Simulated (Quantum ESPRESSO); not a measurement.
# Band extrema and thermoelectric coefficients of BaO2, part 3 of 7

Wanted: the gap, valleys, effective masses and constant-relaxation-time transport of BaO2.

Quantum ESPRESSO 7.5; DFT LDA, scalar-relativistic, plane waves, GBRV ultrasoft pseudopotentials.

So far, gap on the ground-state mesh (eV): step 2 (a first look on a coarse mesh) 2.28; step 3 (relaxing the structure) 1.66. The relaxed cell has a, b, c = 3.909, 6.816, 3.460 Å (conventional setting).

### Step 4. Ground state

The self-consistent density of the unstrained cell, on which its band runs build.

File scf.in:

```
 &control
    calculation='scf',
    prefix='x',
    outdir='./tmp',
    pseudo_dir='./pseudo',
    tprnfor=.true.,
    tstress=.true.,
 /
 &system
    ibrav=0,
    nat=3,
    ntyp=2,
    ecutwfc=45.0,
    ecutrho=270.0,
    occupations='fixed',
    nbnd=13,
 /
 &electrons
    conv_thr=1.0d-12,
    mixing_beta=0.7,
    electron_maxstep=100,
 /
ATOMIC_SPECIES
 Ba    137.3270  Ba.upf
 O      15.9990  O.upf
CELL_PARAMETERS angstrom
     1.954274262   -3.408227219    0.000000000
     1.954274262    3.408227219    0.000000000
     0.000000000    0.000000000    3.460118279
ATOMIC_POSITIONS crystal
 Ba     0.000000000   0.000000000   0.000000000
 O      0.391342786   0.608657214   0.500000000
 O      0.608657214   0.391342786   0.500000000
K_POINTS automatic
 8 8 6 0 0 0
```

Command:

```console
$ OMP_NUM_THREADS=1 mpirun -n 4 pw.x -nk 4 -in scf.in > scf.out
```

The program printed:

```text
[banner, memory and clock lines left out]
Program PWSCF v.7.5

     Message from routine setup:
     using ibrav=0 with symmetry is DISCOURAGED, use correct ibrav instead

     G-vector sticks info

     bravais-lattice index     =            0
     lattice parameter (alat)  =       7.4243  a.u.
     unit-cell volume          =     311.0510 (a.u.)^3
     number of atoms/cell      =            3
     number of atomic types    =            2
     number of electrons       =        22.00
     number of Kohn-Sham states=           13
     kinetic-energy cutoff     =      45.0000  Ry
     charge density cutoff     =     270.0000  Ry
     scf convergence threshold =      1.0E-12
     mixing beta               =       0.7000
     number of iterations used =            8  plain     mixing
     Exchange-correlation= SLA  PZ   NOGX NOGC
                           (   1   1   0   0   0   0   0)

     celldm(1)=   7.424291  celldm(2)=   0.000000  celldm(3)=   0.000000
     celldm(4)=   0.000000  celldm(5)=   0.000000  celldm(6)=   0.000000

     crystal axes: (cart. coord. in units of alat)
               a(1) = (   0.497427  -0.867506   0.000000 )
               a(2) = (   0.497427   0.867506   0.000000 )
               a(3) = (   0.000000   0.000000   0.880714 )

     reciprocal axes: (cart. coord. in units 2 pi/alat)
               b(1) = (  1.005173 -0.576365  0.000000 )
               b(2) = (  1.005173  0.576365 -0.000000 )
               b(3) = ( -0.000000  0.000000  1.135443 )

     PseudoPot. # 1 for Ba read from file:
     ./pseudo/Ba.upf
     Pseudo is Ultrasoft + core correction, Zval = 10.0
     Using radial grid of  907 points,  7 beta functions with:
                l(1) =   0
                l(2) =   0
                l(3) =   1
                l(4) =   1
                l(5) =   2
                l(6) =   2
                l(7) =   3
     Q(r) pseudized with  6 coefficients,  rinner =    1.700   1.700   1.700
                                                       1.700   1.700   1.700
                                                       1.700

     PseudoPot. # 2 for O  read from file:
     ./pseudo/O.upf
     Pseudo is Ultrasoft + core correction, Zval =  6.0
     Using radial grid of  737 points,  5 beta functions with:
                l(1) =   0
                l(2) =   0
                l(3) =   1
                l(4) =   1
                l(5) =   2
     Q(r) pseudized with  8 coefficients,  rinner =    0.900   0.900   0.900
                                                       0.900   0.900

     atomic species   valence    mass     pseudopotential
     Ba               10.00   137.32700     Ba( 1.00)
     O                 6.00    15.99900     O ( 1.00)

      8 Sym. Ops., with inversion, found

   Cartesian axes

     site n.     atom                  positions (alat units)
         1        Ba     tau(   1) = (   0.0000000   0.0000000   0.0000000  )
         2        O      tau(   2) = (   0.4974270   0.1885215   0.4403569  )
         3        O      tau(   3) = (   0.4974270  -0.1885215   0.4403569  )

     number of k points=    84
                       cart. coord. in units 2pi/alat
        k(    1) = (   0.0000000   0.0000000   0.0000000), wk =   0.0052083
        k(    2) = (   0.0000000   0.0000000   0.1892404), wk =   0.0104167
        k(    3) = (   0.0000000   0.0000000   0.3784809), wk =   0.0104167
        k(    4) = (   0.0000000   0.0000000  -0.5677213), wk =   0.0052083
        k(    5) = (   0.1256466   0.0720456   0.0000000), wk =   0.0208333
        k(    6) = (   0.1256466   0.0720456   0.1892404), wk =   0.0416667
        k(    7) = (   0.1256466   0.0720456   0.3784809), wk =   0.0416667
        k(    8) = (   0.1256466   0.0720456  -0.5677213), wk =   0.0208333
        k(    9) = (   0.2512931   0.1440913   0.0000000), wk =   0.0208333
        k(   10) = (   0.2512931   0.1440913   0.1892404), wk =   0.0416667
        k(   11) = (   0.2512931   0.1440913   0.3784809), wk =   0.0416667
        k(   12) = (   0.2512931   0.1440913  -0.5677213), wk =   0.0208333
        k(   13) = (   0.3769397   0.2161369   0.0000000), wk =   0.0208333
        k(   14) = (   0.3769397   0.2161369   0.1892404), wk =   0.0416667
        k(   15) = (   0.3769397   0.2161369   0.3784809), wk =   0.0416667
        k(   16) = (   0.3769397   0.2161369  -0.5677213), wk =   0.0208333
[...]
k(   77) = (   0.0000000  -0.4322738   0.0000000), wk =   0.0104167
        k(   78) = (   0.0000000  -0.4322738   0.1892404), wk =   0.0208333
        k(   79) = (   0.0000000  -0.4322738   0.3784809), wk =   0.0208333
        k(   80) = (   0.0000000  -0.4322738  -0.5677213), wk =   0.0104167
        k(   81) = (  -1.0051726   0.0000000   0.0000000), wk =   0.0052083
        k(   82) = (  -1.0051726   0.0000000   0.1892404), wk =   0.0104167
        k(   83) = (  -1.0051726   0.0000000   0.3784809), wk =   0.0104167
        k(   84) = (  -1.0051726   0.0000000  -0.5677213), wk =   0.0052083

     Dense  grid:    23345 G-vectors     FFT dimensions: (  40,  40,  36)

     Smooth grid:    12655 G-vectors     FFT dimensions: (  32,  32,  27)

     Check: negative core charge=   -0.000002

     Initial potential from superposition of free atoms

     starting charge      21.9873, renormalised to      22.0000

     negative rho (up, down):  9.724E-02 0.000E+00
     Starting wfcs are   21 randomized atomic wfcs

     per-process dynamical memory:    31.2 Mb

     Self-consistent Calculation

     iteration #  1     ecut=    45.00 Ry     beta= 0.70
     Davidson diagonalization with overlap
     ethr =  1.00E-02,  avg # of iterations =  2.0

     negative rho (up, down):  9.221E-02 0.000E+00

     total energy              =    -134.88898153 Ry
     estimated scf accuracy    <       0.35201364 Ry

     iteration #  2     ecut=    45.00 Ry     beta= 0.70
     Davidson diagonalization with overlap
     ethr =  1.60E-03,  avg # of iterations =  4.2

     negative rho (up, down):  8.973E-02 0.000E+00

     total energy              =    -134.93296536 Ry
     estimated scf accuracy    <       0.43606170 Ry

     iteration #  3     ecut=    45.00 Ry     beta= 0.70
     Davidson diagonalization with overlap
     ethr =  1.60E-03,  avg # of iterations =  2.6

     negative rho (up, down):  8.788E-02 0.000E+00

     total energy              =    -135.03021710 Ry
     estimated scf accuracy    <       0.00437465 Ry

     iteration #  4     ecut=    45.00 Ry     beta= 0.70
     Davidson diagonalization with overlap
     ethr =  1.99E-05,  avg # of iterations =  4.9

     negative rho (up, down):  8.779E-02 0.000E+00

[...]
k = 0.3769 0.2161 0.3785 (  1594 PWs)   bands (ev):

   -16.4747 -11.4125  -4.5844  -2.7287  -2.2182  -1.4817   3.8287   5.5207
     6.4048   8.0205   8.6292  13.6258  14.7282

          k = 0.3769 0.2161-0.5677 (  1600 PWs)   bands (ev):

   -16.3956 -11.3806  -4.5890  -3.0050  -2.5488  -1.4077   3.7617   6.1380
     6.2266   7.7520   8.4409  13.8863  14.9300

          k =-0.5026-0.2882 0.0000 (  1584 PWs)   bands (ev):

[...]
k =-0.5026-0.2882 0.1892 (  1588 PWs)   bands (ev):

[...]
k =-0.5026-0.2882 0.3785 (  1586 PWs)   bands (ev):

[...]
k =-0.5026-0.2882-0.5677 (  1592 PWs)   bands (ev):

[...]
k = 0.2513 0.0000 0.0000 (  1578 PWs)   bands (ev):

[...]
k = 0.2513 0.0000 0.1892 (  1579 PWs)   bands (ev):

[...]
k = 0.2513 0.0000 0.3785 (  1586 PWs)   bands (ev):

[...]
k = 0.2513 0.0000-0.5677 (  1582 PWs)   bands (ev):

[...]
k = 0.3769 0.0720 0.0000 (  1572 PWs)   bands (ev):

[...]
k = 0.3769 0.0720-0.5677 (  1584 PWs)   bands (ev):

[...]
k = 0.5026 0.1441-0.5677 (  1598 PWs)   bands (ev):

[...]
k =-0.3769-0.3602 0.0000 (  1577 PWs)   bands (ev):

[...]
k =-0.3769-0.3602 0.1892 (  1584 PWs)   bands (ev):

[...]
k =-0.3769-0.3602 0.3785 (  1591 PWs)   bands (ev):

[...]
k =-0.3769-0.3602-0.5677 (  1602 PWs)   bands (ev):

[...]
k =-0.2513-0.2882 0.0000 (  1579 PWs)   bands (ev):

[...]
k =-0.2513-0.2882 0.1892 (  1579 PWs)   bands (ev):

[...]
k =-0.2513-0.2882 0.3785 (  1590 PWs)   bands (ev):

[...]
k =-0.2513-0.2882-0.5677 (  1588 PWs)   bands (ev):

[...]
k =-0.1256-0.2161 0.0000 (  1579 PWs)   bands (ev):

[...]
k =-0.1256-0.2161 0.1892 (  1583 PWs)   bands (ev):

[...]
k =-0.1256-0.2161 0.3785 (  1589 PWs)   bands (ev):

[...]
k =-0.1256-0.2161-0.5677 (  1574 PWs)   bands (ev):

[...]
k = 0.0000-0.1441 0.0000 (  1578 PWs)   bands (ev):

[...]
k = 0.0000-0.1441 0.1892 (  1579 PWs)   bands (ev):

[...]
k = 0.0000-0.1441 0.3785 (  1575 PWs)   bands (ev):

[...]
k = 0.0000-0.1441-0.5677 (  1560 PWs)   bands (ev):

[...]
k = 0.5026 0.0000 0.1892 (  1583 PWs)   bands (ev):

[...]
k = 0.5026 0.0000 0.3785 (  1587 PWs)   bands (ev):

[...]
k = 0.5026 0.0000-0.5677 (  1608 PWs)   bands (ev):

[...]
k = 0.6282 0.0720 0.0000 (  1588 PWs)   bands (ev):

[...]
k = 0.6282 0.0720 0.1892 (  1588 PWs)   bands (ev):

[...]
k = 0.6282 0.0720 0.3785 (  1585 PWs)   bands (ev):

[...]
k = 0.6282 0.0720-0.5677 (  1604 PWs)   bands (ev):

[...]
k =-0.2513-0.4323 0.0000 (  1579 PWs)   bands (ev):

[...]
k =-0.2513-0.4323 0.1892 (  1585 PWs)   bands (ev):

[...]
k =-0.2513-0.4323 0.3785 (  1588 PWs)   bands (ev):

[...]
k =-0.2513-0.4323-0.5677 (  1602 PWs)   bands (ev):

[...]
k =-0.1256-0.3602 0.0000 (  1577 PWs)   bands (ev):

[...]
k =-0.1256-0.3602 0.1892 (  1582 PWs)   bands (ev):

[...]
k =-0.1256-0.3602 0.3785 (  1587 PWs)   bands (ev):

[...]
k =-0.1256-0.3602-0.5677 (  1588 PWs)   bands (ev):

[...]
k = 0.0000-0.2882 0.0000 (  1580 PWs)   bands (ev):

[...]
k = 0.0000-0.2882 0.1892 (  1587 PWs)   bands (ev):

[...]
k = 0.0000-0.2882 0.3785 (  1588 PWs)   bands (ev):

[...]
k = 0.0000-0.2882-0.5677 (  1584 PWs)   bands (ev):

[...]
k = 0.7539 0.0000 0.0000 (  1590 PWs)   bands (ev):

[...]
k = 0.7539 0.0000 0.1892 (  1594 PWs)   bands (ev):

[...]
k = 0.7539 0.0000 0.3785 (  1592 PWs)   bands (ev):

[...]
k = 0.7539 0.0000-0.5677 (  1602 PWs)   bands (ev):

[...]
k =-0.1256-0.5043 0.0000 (  1575 PWs)   bands (ev):

[...]
k =-0.1256-0.5043 0.1892 (  1587 PWs)   bands (ev):

[...]
k =-0.1256-0.5043 0.3785 (  1591 PWs)   bands (ev):

[...]
k =-0.1256-0.5043-0.5677 (  1594 PWs)   bands (ev):

[...]
k = 0.0000-0.4323 0.0000 (  1576 PWs)   bands (ev):

   -16.7961 -11.0229  -5.5528  -2.0626  -1.4043  -1.1370   4.6121   5.9669
     5.9823   8.6928   9.2648  11.7039  13.4391

          k = 0.0000-0.4323 0.1892 (  1584 PWs)   bands (ev):

   -16.7069 -11.1054  -5.4265  -1.9107  -1.6542  -1.3801   4.6067   5.4984
     5.5264   8.6788   9.3193  12.5325  13.5696

          k = 0.0000-0.4323 0.3785 (  1591 PWs)   bands (ev):

   -16.5156 -11.2922  -5.1354  -2.1101  -1.8516  -1.5632   4.5861   4.5944
     4.7584   8.7160   9.4366  12.9023  15.0451

          k = 0.0000-0.4323-0.5677 (  1604 PWs)   bands (ev):

   -16.4123 -11.3978  -4.9620  -2.2271  -2.1879  -1.3589   4.1266   4.4187
     4.5927   8.7672   9.4988  12.7368  15.5928

          k =-1.0052 0.0000 0.0000 (  1582 PWs)   bands (ev):

   -16.7668 -11.0046  -5.7683  -2.1093  -1.3648  -1.1005   4.7446   5.9103
     5.9958   8.5262   9.5022  11.9486  13.2572

          k =-1.0052 0.0000 0.1892 (  1588 PWs)   bands (ev):

   -16.6795 -11.0811  -5.6273  -1.9553  -1.5771  -1.4473   4.7910   5.4314
     5.5258   8.5716   9.5481  12.9340  13.0595

          k =-1.0052 0.0000 0.3785 (  1590 PWs)   bands (ev):

   -16.4926 -11.2545  -5.2926  -2.0559  -2.0258  -1.6020   4.5021   4.7206
     4.8777   8.7418   9.6425  12.5132  15.0134

          k =-1.0052 0.0000-0.5677 (  1588 PWs)   bands (ev):

   -16.3920 -11.3528  -5.0836  -2.3377  -2.2704  -1.3935   4.0344   4.3850
     4.8968   8.8800   9.6911  12.1590  16.1137

     highest occupied, lowest unoccupied level (ev):     9.6911   11.3466

!    total energy              =    -135.03137125 Ry
     estimated scf accuracy    <          3.0E-15 Ry

     The total energy is the sum of the following terms:
     one-electron contribution =     -19.33225437 Ry
     hartree contribution      =      23.81137719 Ry
     xc contribution           =     -42.17245476 Ry
     ewald contribution        =     -97.33803931 Ry

     convergence has been achieved in  14 iterations

     negative rho (up, down):  8.786E-02 0.000E+00

     Forces acting on atoms (cartesian axes, Ry/au):

     atom    1 type  1   force =     0.00000000    0.00000000    0.00000000
     atom    2 type  2   force =    -0.00000000    0.00029752    0.00000000
     atom    3 type  2   force =     0.00000000   -0.00029752    0.00000000

     Total force =     0.000421     Total SCF correction =     0.000000

     Computing stress (Cartesian axis) and pressure

     negative rho (up, down):  8.786E-02 0.000E+00
          total   stress  (Ry/bohr**3)                   (kbar)     P=        0.58
   0.00000429   0.00000000   0.00000000            0.63        0.00        0.00
   0.00000000   0.00000248   0.00000000            0.00        0.37        0.00
   0.00000000   0.00000000   0.00000513            0.00        0.00        0.75

     XML data file, charge density, pseudopotentials, collected wavefunctions
```

Run time: 8.7 s. Hardware: 4 MPI ranks of Arm Neoverse V2, shared host; peak memory 0.09 GiB; 34 s of CPU time.

At this level the gap is 1.66 eV on the k-mesh of the self-consistent run, which can miss the band edges.

[end of part 3 of 7]

[Launcher and loader lines and one remark on files are left out of these logs.]

[Logs are printed without paths, hosts, clocks, repeated set-up lines and the standing remarks that a program may print on its own settings, such as how far it seeks lower states.]

[Hosts, paths, dates, database ids (printed as entryN), source tags and the programs' standing remarks are cut or masked in the printed files.]
